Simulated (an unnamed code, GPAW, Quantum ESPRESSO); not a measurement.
# The (111) face of rock-salt SnSe (slab Sn5Se6): surface electronic structure

Aim: the bands that angle-resolved photoemission would see on the (111) face of rock-salt SnSe (slab Sn5Se6), and the vacuum level.

Method: DFT, LDA, plane-wave PAW, default files, scalar-relativistic, in the first sound run; inputs show where later runs differ, in the unnamed code, Quantum ESPRESSO 7.5 and GPAW 26.7.0.

## (1) The structure

Symmetry: Fm-3m, No. 225, cubic system. Conventional cell: a = 6.020 Å, b = 6.020 Å, c = 6.020 Å, α = 90.00°, β = 90.00°, γ = 90.00°. Nearest to Sn lie 6 Se at 3.01 Å. Nearest to Se lie 6 Sn at 3.01 Å. Farther neighbours and most contacts between anions are not listed.

## (2) The crystal that the slab is cut from

The crystal itself, as given and without relaxation, is the reference for what the surface changes.

Input file input.yaml:

```yaml
crystal:
  lattice:
    - [0.0, 3.01, 3.01]
    - [3.01, 0.0, 3.01]
    - [3.01, 3.01, 0.0]
  atoms:
    - { symbol: Sn, position: [0.0, 0.0, 0.0] }
    - { symbol: Se, position: [0.5, 0.5, 0.5] }
kpoints:
  mp_grid: { grid: [8, 8, 8] }
scf:
  occupations: { method: fermi_dirac, width: 0.02 }
  n_extra_bands: 12
hamiltonian:
  xc: lda
  pseudopotentials: { kind: paw }
output:
  forces: true
  stress: true
  dos:
    projected: true
    de: 0.05
    e_range: [-30, 12]
    nscf_kmesh: { grid: [12, 12, 12] }
```

Started as:

```sh
$ dft run input.yaml --threads 4 --pin off --max-ram 14336MiB --backend cpu --events-out ev --progress --plain --runs-dir out
```

The runs that follow: relaxing the atoms; bands by layer; with spin–orbit coupling; core levels by total-energy differences; quantum ESPRESSO: self-consistent run; quantum ESPRESSO: planar potential; projected DOS and spectra; quantum ESPRESSO: bands; GPAW, plane waves; GPAW with atomic orbitals; the programs side by side; GPAW: core holes. Settings of the main run: cutoff 420 eV, 12×12×1 k-mesh, Fermi-Dirac occupations, smearing width 0.05 eV, photon energies (21.2, 60, 900, 1486.7, 9251.7) eV, gaussian fwhm 0.35 eV, lorentzian fwhm at zero 0.1 eV, lorentzian slope 0.05 eV per eV, sample temperature 77 K, light unpolarised, analyser angle 54.7 deg from the beam (unpolarised) or the polarisation (linear), emission gaussian fwhm 0.3 eV, emission angle 60 deg from the normal, DOS method Gaussian, spectral half width 0.08 eV, supercell matrix ([1, 0, 0], [0, 1, 0], [0, 0, 1]), paw, PAW set soft 2.

Before running: what should come out for the work function; states held at the top; and Se core shifts among the listed atoms, from the last listed one?

The Fermi level of the (111) face of rock-salt SnSe (slab Sn5Se6) lies 5.69 eV below the vacuum. 2 levels of weight over 0.3 between −3.0 and 3.0 eV at the labelled points keep to the outer layers (over 36 % in the top region, under 6 % in the middle), as surface states do; of these the nearest to the zero is at -1.66 eV (Γ). Core shifts: Se -0.46 to +0.00 eV; Sn -0.29 to +0.00 eV.

```
work function                                                   : 5.69 eV
states held at the top                                          : -1.66 eV at Γ (47 % on each face); -1.66 eV at Γ (48 % on each face)
Se core shifts among the listed atoms, from the last listed one : -0.46 to +0.00 eV
Sn core shifts among the listed atoms, from the last listed one : -0.29 to +0.00 eV
```

Among the sites run, the most bound Se 3d level is that of Se3 (layer 3), bonded to 6 Sn; the least bound, 0.46 eV shallower, that of Se1 (layer 1), bonded to 3 Sn. Electronegativity alone would give the other order, so something outweighs it here, such as the screening of the hole. Among the sites run, the most bound Sn 3d level is that of Sn6 (middle), bonded to 6 Se; the least bound, 0.29 eV shallower, that of Sn2 (layer 2), bonded to 6 Se. At 21.2 eV the valence spectrum has its highest listed peaks within 10.8 eV at 0.3 eV (Se 4p) and 1.9 eV (Se 4p). At 1486.7 eV the valence spectrum has its highest listed peaks within 13 eV at 0.3 eV (Se 4p), 1.9 eV (Se 4p), 7.1 eV (Sn 5s) and 12.7 eV (Se 4s), and the deeper Sn 4d line at 21.3 eV is higher still (without the spin–orbit splitting that a measurement shows). The shell named is the one with most of the intensity, cross sections included, not always the one with most states there. In the main run, from 1486.7 eV towards hard X-rays the Se 4s share grows by 18 points, as its cross section falls more slowly with photon energy than those of the shells it gains on. With spin-orbit coupling on, the work function stays within 0.02 eV. The plane-wave programs agree on the work function, upper face to 0.01 eV. Over the 12 levels in this table, those of QE differ from the unnamed code's by 0.003 eV on average and 0.007 eV at most, matching each to the nearest level within 0.3 eV. Over the 12 levels in this table, those of GPAW differ from the unnamed code's by 0.003 eV on average and 0.006 eV at most, matching each to the nearest level within 0.3 eV. Over the 12 levels in this table, those of GPAW LCAO differ from the unnamed code's by 0.024 eV on average and 0.054 eV at most, matching each to the nearest level within 0.3 eV. Semilocal functionals put filled localised shells such as Sn 4d too near the top of the filled states. Small or evenly spaced maxima in the DOS and spectra can be ripples of the k-mesh or the slab's few quantum-well levels.

Wall times in the study that this comes from, which may hold more runs than are used here, on shared hosts:

| program | run | level | formula | atoms | k-mesh | cutoff | dense mesh | hardware | wall time |
| --- | --- | --- | --- | --- | --- | --- | --- | --- | --- |
| unnamed code | SCF and DOS | LDA | SnSe | 2 | 8×8×8 | 420 eV | 12×12×12 | 4 threads of Arm Neoverse V1 | 2.4 s |
| unnamed code | relaxation of atoms | LDA | Sn5Se6 | 11 | 12×12×1 | 420 eV | – | 4 threads of Arm Neoverse V1 | 64 s |
| unnamed code | SCF, states at listed k-points and DOS | LDA | Sn5Se6 | 11 | 12×12×1 | 420 eV | – | 4 threads of Arm Neoverse V1 | 50 s |
| unnamed code | SCF and bands | LDA, spin-orbit | Sn5Se6 | 11 | 12×12×1 | 420 eV | – | 4 threads of Arm Neoverse V1 | 24 min |
| unnamed code | SCF and core-level binding energies | LDA | Sn5Se6 | 11 | 12×12×1 | 420 eV | – | 4 threads of Arm Neoverse V1 | 7.7 min |

Each time is that of one step. Some steps read the files of earlier runs, which need not all be listed here.

[Logs are printed without paths, hosts, clocks, repeated set-up lines and the standing remarks that a program may print on its own settings, such as how far it seeks lower states.]

[Hosts, paths, dates, database ids (printed as entryN), source tags and the programs' standing remarks are cut or masked in the printed files.]

[Maps of the electrostatic potential energy from the unnamed code leave out the sawtooth potential of an applied field or a dipole correction, so their vacuum need not be flat; work functions include it.]
